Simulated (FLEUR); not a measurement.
**TiCo3: energy against a fixed spin moment**

Aim: the energy of TiCo3 as a function of its total spin moment.

Main program and level: FLEUR MaX-R8.1; PBE; all-electron FLAPW, Dirac cores, scalar-relativistic bands.

Most raw output is cut from this account.

**1. Set-up**

It takes space group Pm-3m (No. 221, cubic). The conventional cell has a = 3.571 Å, b = 3.571 Å, c = 3.571 Å, α = 90.00°, β = 90.00°, γ = 90.00°. Ti has 12 Co at 2.53 Å nearest. Co has 4 Ti at 2.53 Å and 8 Co at 2.53 Å nearest. Farther neighbours are not listed.

As a file:

```xyz
4
Lattice="3.5710 0.0000 0.0000 0.0000 3.5710 0.0000 0.0000 0.0000 3.5710" Properties=species:S:1:pos:R:3 pbc="T T T"
Ti    0.0000    0.0000    0.0000
Co    0.0000    1.7855    1.7855
Co    1.7855    0.0000    1.7855
Co    1.7855    1.7855    0.0000
```

**2. Unconstrained state**

The free run tells which range of moments is worth scanning.

inpgen writes inp.xml from crystal.txt; cutoffs, mixing, functional, smearing and local orbitals are then set in the file. The k list default-1 (kpts.xml, not shown) is a Γ-centred 10×10×10 mesh; where the ranks do not divide the number of points, some are split in two of half the weight.

inp.xml reads:

```
<?xml version="1.0" encoding="UTF-8" standalone="no"?>
<fleurInput fleurInputVersion="0.39">
   <comment>
      TiCo3
   </comment>
   <calculationSetup>
      <cutoffs Kmax="3.6" Gmax="10.8" GmaxXC="10.8" numbands="0"/>
      <scfLoop itmax="120" minDistance="0.00002" maxIterBroyd="15" imix="Anderson" alpha="0.05" precondParam="0.0" spinf="2.0" sdNocoIR="T"/>
      <coreElectrons ctail="T" frcor="F" kcrel="0" coretail_lmax="0"/>
      <xcFunctional name="pbe" relativisticCorrections="F"/>
      <magnetism jspins="2"/>
      <soc l_soc="F" theta="0.0" phi="0.0" spav="F"/>
      <expertModes spex="0" secvar="F"/>
      <geometryOptimization l_f="F" forcealpha="1.0" forcemix="BFGS" epsdisp="0.00001" epsforce="0.00001"/>
      <ldaU l_linMix="F" mixParam="0.05" spinf="1.0"/>
   </calculationSetup>
   <cell>
      <bzIntegration valenceElectrons="63.0" mode="hist" fermiSmearingEnergy="0.00183747">
         <kPointListSelection listName="default-1"/>
         <xi:include xmlns:xi="http://www.w3.org/2001/XInclude" href="kpts.xml"> </xi:include>
      </bzIntegration>
      <xi:include xmlns:xi="http://www.w3.org/2001/XInclude" href="sym.xml"> </xi:include>
      <bulkLattice scale="1.0">
         <bravaisMatrix>
            <row-1>    6.7482119909465998     0.0000000000000000     0.0000000000000000</row-1>
            <row-2>    0.0000000000000000     6.7482119909465998     0.0000000000000000</row-2>
            <row-3>    0.0000000000000000     0.0000000000000000     6.7482119909465998</row-3>
         </bravaisMatrix>
      </bulkLattice>
   </cell>
   <atomSpecies>
      <species name="Titanium (Ti)" element="Ti" atomicNumber="22">
         <mtSphere radius="2.33" gridPoints="771" logIncrement="0.016"/>
         <atomicCutoffs lmax="8" lnonsphr="6"/>
         <electronConfig flipSpins="F">
            <coreConfig>(1s1/2) (2s1/2) (2p1/2) (2p3/2)</coreConfig>
            <valenceConfig>(3s1/2) (3p1/2) (3p3/2) (4s1/2) (3d3/2) (3d5/2)</valenceConfig>
            <stateOccupation state="(3d3/2)" spinUp="0.400000" spinDown="0.400000"/>
            <stateOccupation state="(3d5/2)" spinUp="0.600000" spinDown="0.600000"/>
         </electronConfig>
         <energyParameters s="4" p="4" d="3" f="4"/>
         <lo type="SCLO" l="0" n="3" eDeriv="0"/>
         <lo type="SCLO" l="1" n="3" eDeriv="0"/>
      </species>
      <species name="Cobalt (Co2.000" element="Co" atomicNumber="27">
         <mtSphere radius="2.33" gridPoints="771" logIncrement="0.016"/>
         <atomicCutoffs lmax="8" lnonsphr="6"/>
         <electronConfig flipSpins="F">
            <coreConfig>(1s1/2) (2s1/2) (2p1/2) (2p3/2)</coreConfig>
            <valenceConfig>(3s1/2) (3p1/2) (3p3/2) (4s1/2) (3d3/2) (3d5/2)</valenceConfig>
            <stateOccupation state="(3d3/2)" spinUp="1.5" spinDown="1.3"/>
            <stateOccupation state="(3d5/2)" spinUp="3.0" spinDown="1.2"/>
         </electronConfig>
         <energyParameters s="4" p="4" d="3" f="4"/>
         <lo type="SCLO" l="0" n="3" eDeriv="0"/>
         <lo type="SCLO" l="1" n="3" eDeriv="0"/>
      </species>
   </atomSpecies>
   <atomGroups>
      <atomGroup species="Titanium (Ti)">
         <relPos label="                   1">.0000000000 .0000000000 .0000000000</relPos>
         <force calculate="T" relaxXYZ="TTT"/>
      </atomGroup>
      <atomGroup species="Cobalt (Co2.000">
         <relPos label="                   2">.0000000000 1.000/2.000 1.000/2.000</relPos>
         <relPos label="                   3">1.000/2.000 .0000000000 1.000/2.000</relPos>
         <relPos label="                   4">1.000/2.000 1.000/2.000 .0000000000</relPos>
         <force calculate="T" relaxXYZ="TTT"/>
      </atomGroup>
   </atomGroups>
   <output dos="F" band="F" slice="F">
      <bandDOS minEnergy="-.5*Htr" maxEnergy="0.5*Htr" sigma="0.015" storeEVData="T"/>
      <plotting iplot="0" polar="F">
         <plot TwoD="T" vec1="  1.0  0.0  0.0" vec2="  0.0  1.0  0.0" vec3="  0.0  0.0  1.0" zero="  0.0  0.0  0.0" file="plot"/>
      </plotting>
      <moessbauerParams electricFieldGradient="F" isomerShift="F" coreHyperfine="F" valenceHyperfine="F"/>
   </output>
</fleurInput>
```

crystal.txt reads:

```
TiCo3
&input film=F cartesian=F /
3.57100000000  0.00000000000  0.00000000000
0.00000000000  3.57100000000  0.00000000000
0.00000000000  0.00000000000  3.57100000000
1.8897261246
1.0 1.0 1.0

4
22 0.00000000000  0.00000000000  0.00000000000
27 0.00000000000  0.50000000000  0.50000000000 : 2.000
27 0.50000000000  0.00000000000  0.50000000000 : 2.000
27 0.50000000000  0.50000000000  0.00000000000 : 2.000

&kpt div1=10 div2=10 div3=10 gamma=T /
```

Run with:

```bash
$ OMP_NUM_THREADS=1 inpgen -f crystal.txt > inpgen.log  # inp.xml is then edited as shown
$ OMP_NUM_THREADS=1 mpirun -n 4 fleur_MPI > fleur.log
```

Run time: 27 s. Hardware: 4 MPI ranks of Intel Xeon 6975P-C (Granite Rapids), shared host; peak memory 0.26 GiB.

Spin moment in the muffin-tin sphere by atom:

```csv
atom,spin moment in the muffin-tin sphere (μB)
Ti1,-0.38
Co2,1.06
Co3,1.06
Co4,1.06
```

Numbers from this step:

```
free energy                                                       : -136989.8266 eV
program's band gap on this mesh (in a metal only a level spacing) : 8.51e-4 eV
magnetization                                                     : 2.630 μB
final state                                                       : ferromagnetic, with opposed induced moments
```

After 29 cycles the largest moment stands at 1.06 μB.

**3. No spin polarisation**

inp.xml: that of step 2 with these lines changed.

```diff
@@ -10,3 +10,3 @@
       <xcFunctional name="pbe" relativisticCorrections="F"/>
-      <magnetism jspins="2"/>
+      <magnetism jspins="1"/>
       <soc l_soc="F" theta="0.0" phi="0.0" spav="F"/>
@@ -44,3 +44,3 @@
       </species>
-      <species name="Cobalt (Co2.000" element="Co" atomicNumber="27">
+      <species name="Cobalt (Co)" element="Co" atomicNumber="27">
          <mtSphere radius="2.33" gridPoints="771" logIncrement="0.016"/>
@@ -50,4 +50,4 @@
             <valenceConfig>(3s1/2) (3p1/2) (3p3/2) (4s1/2) (3d3/2) (3d5/2)</valenceConfig>
-            <stateOccupation state="(3d3/2)" spinUp="1.5" spinDown="1.3"/>
-            <stateOccupation state="(3d5/2)" spinUp="3.0" spinDown="1.2"/>
+            <stateOccupation state="(3d3/2)" spinUp="1.400000" spinDown="1.400000"/>
+            <stateOccupation state="(3d5/2)" spinUp="2.100000" spinDown="2.100000"/>
          </electronConfig>
@@ -63,3 +63,3 @@
       </atomGroup>
-      <atomGroup species="Cobalt (Co2.000">
+      <atomGroup species="Cobalt (Co)">
          <relPos label="                   2">.0000000000 1.000/2.000 1.000/2.000</relPos>
```

crystal.txt reads:

```
TiCo3
&input film=F cartesian=F /
3.57100000000  0.00000000000  0.00000000000
0.00000000000  3.57100000000  0.00000000000
0.00000000000  0.00000000000  3.57100000000
1.8897261246
1.0 1.0 1.0

4
22 0.00000000000  0.00000000000  0.00000000000
27 0.00000000000  0.50000000000  0.50000000000
27 0.50000000000  0.00000000000  0.50000000000
27 0.50000000000  0.50000000000  0.00000000000

&kpt div1=10 div2=10 div3=10 gamma=T /
```

Elapsed: 12 s, on 4 MPI ranks; peak memory 0.23 GiB; 46 s of CPU time.

This step gave:

```yaml
free_energy: -136989.8003 eV
program_s_band_gap_on_this_mesh_in_a_metal_only_a_level_spacing: 0.02017 eV
final_state: non-magnetic (no spin polarisation)
```

Its energy lies +26.2 meV a cell from the free run's.

**4. Moment fixed at 2.769 μB**

Two Fermi energies hold the total moment; the run starts from the free run's density.

inp.xml: that of step 3 with these lines changed.

```diff
@@ -10,3 +10,3 @@
       <xcFunctional name="pbe" relativisticCorrections="F"/>
-      <magnetism jspins="1"/>
+      <magnetism jspins="2" fixed_moment="2.769"/>
       <soc l_soc="F" theta="0.0" phi="0.0" spav="F"/>
@@ -44,3 +44,3 @@
       </species>
-      <species name="Cobalt (Co)" element="Co" atomicNumber="27">
+      <species name="Cobalt (Co2.000" element="Co" atomicNumber="27">
          <mtSphere radius="2.33" gridPoints="771" logIncrement="0.016"/>
@@ -50,4 +50,4 @@
             <valenceConfig>(3s1/2) (3p1/2) (3p3/2) (4s1/2) (3d3/2) (3d5/2)</valenceConfig>
-            <stateOccupation state="(3d3/2)" spinUp="1.400000" spinDown="1.400000"/>
-            <stateOccupation state="(3d5/2)" spinUp="2.100000" spinDown="2.100000"/>
+            <stateOccupation state="(3d3/2)" spinUp="1.5" spinDown="1.3"/>
+            <stateOccupation state="(3d5/2)" spinUp="3.0" spinDown="1.2"/>
          </electronConfig>
@@ -63,3 +63,3 @@
       </atomGroup>
-      <atomGroup species="Cobalt (Co)">
+      <atomGroup species="Cobalt (Co2.000">
          <relPos label="                   2">.0000000000 1.000/2.000 1.000/2.000</relPos>
```

Run with:

```bash
$ OMP_NUM_THREADS=1 mpirun -n 4 fleur_MPI > fleur.log
```

Wall time 15 s (4 MPI ranks); peak memory 0.24 GiB; 59 s of CPU time.

Read from the output:

```yaml
magnetization: 2.769 μB
```

Its energy lies +5.4 meV a cell from the free run's.

**5. Moment fixed at 2.215 μB**

inp.xml: that of step 4 with these lines changed.

```diff
@@ -10,3 +10,3 @@
       <xcFunctional name="pbe" relativisticCorrections="F"/>
-      <magnetism jspins="2" fixed_moment="2.769"/>
+      <magnetism jspins="2" fixed_moment="2.215"/>
       <soc l_soc="F" theta="0.0" phi="0.0" spav="F"/>
```

The job ended after 21 s (4 MPI ranks; peak memory 0.24 GiB; 83 s of CPU time).

Read from the output:

```
magnetization : 2.215 μB
```

Its energy lies +8.7 meV a cell from the free run's.

**6. Moment fixed at 3.322 μB**

inp.xml: that of step 5 with these lines changed.

```diff
@@ -10,3 +10,3 @@
       <xcFunctional name="pbe" relativisticCorrections="F"/>
-      <magnetism jspins="2" fixed_moment="2.215"/>
+      <magnetism jspins="2" fixed_moment="3.322"/>
       <soc l_soc="F" theta="0.0" phi="0.0" spav="F"/>
```

The job ended after 20 s (4 MPI ranks; peak memory 0.25 GiB).

Read from the output:

| Property | Result |
| --- | --- |
| magnetization | 3.322 μB |

Its energy lies +259.8 meV a cell from the free run's.

**7. The curve**

The other moments were run in the same way.

Table of energy over the lowest by total spin moment:

```csv
total spin moment (μB a cell),energy over the lowest (meV a cell)
0.00,26.2
0.55,23.2
1.11,21.8
1.66,20.2
2.21,8.74
2.63,0
2.77,5.44
3.32,260
3.88,607
4.43,973
```

Table of moment, largest sphere moment by total spin moment:

```csv
total spin moment (μB a cell),"moment, largest sphere moment (μB)"
0.00,0
0.55,0.220
1.11,0.435
1.66,0.660
2.21,0.889
2.63,1.06
2.77,1.10
3.32,1.23
3.88,1.35
4.43,1.49
```

**8. What came out**

```json
{
  "moment of the free run": "2.63 μB a cell",
  "moment of the lowest point": "2.63 μB a cell",
  "energy of the spinless run": "26.2 meV a cell over the lowest"
}
```

**Reading.** The lowest point lies 26.2 meV a cell under the spinless run, in free energy at a smearing of 0.05 eV. The point at zero is the spinless run. Opposed orders, which also have no total moment, were not run.

[Logs and program files are shortened in this print: banners, set-up blocks, solver, clock and traceback lines can be left out without a mark of their own.]

[Logs are printed without paths, hosts, clocks, repeated set-up lines and the standing remarks that a program may print on its own settings, such as how far it seeks lower states.]

[Hosts, paths, dates, database ids (printed as entryN), source tags and the programs' standing remarks are cut or masked in the printed files.]

[Where a cell is said to come from a database of computed structures, the database is the Materials Project.]
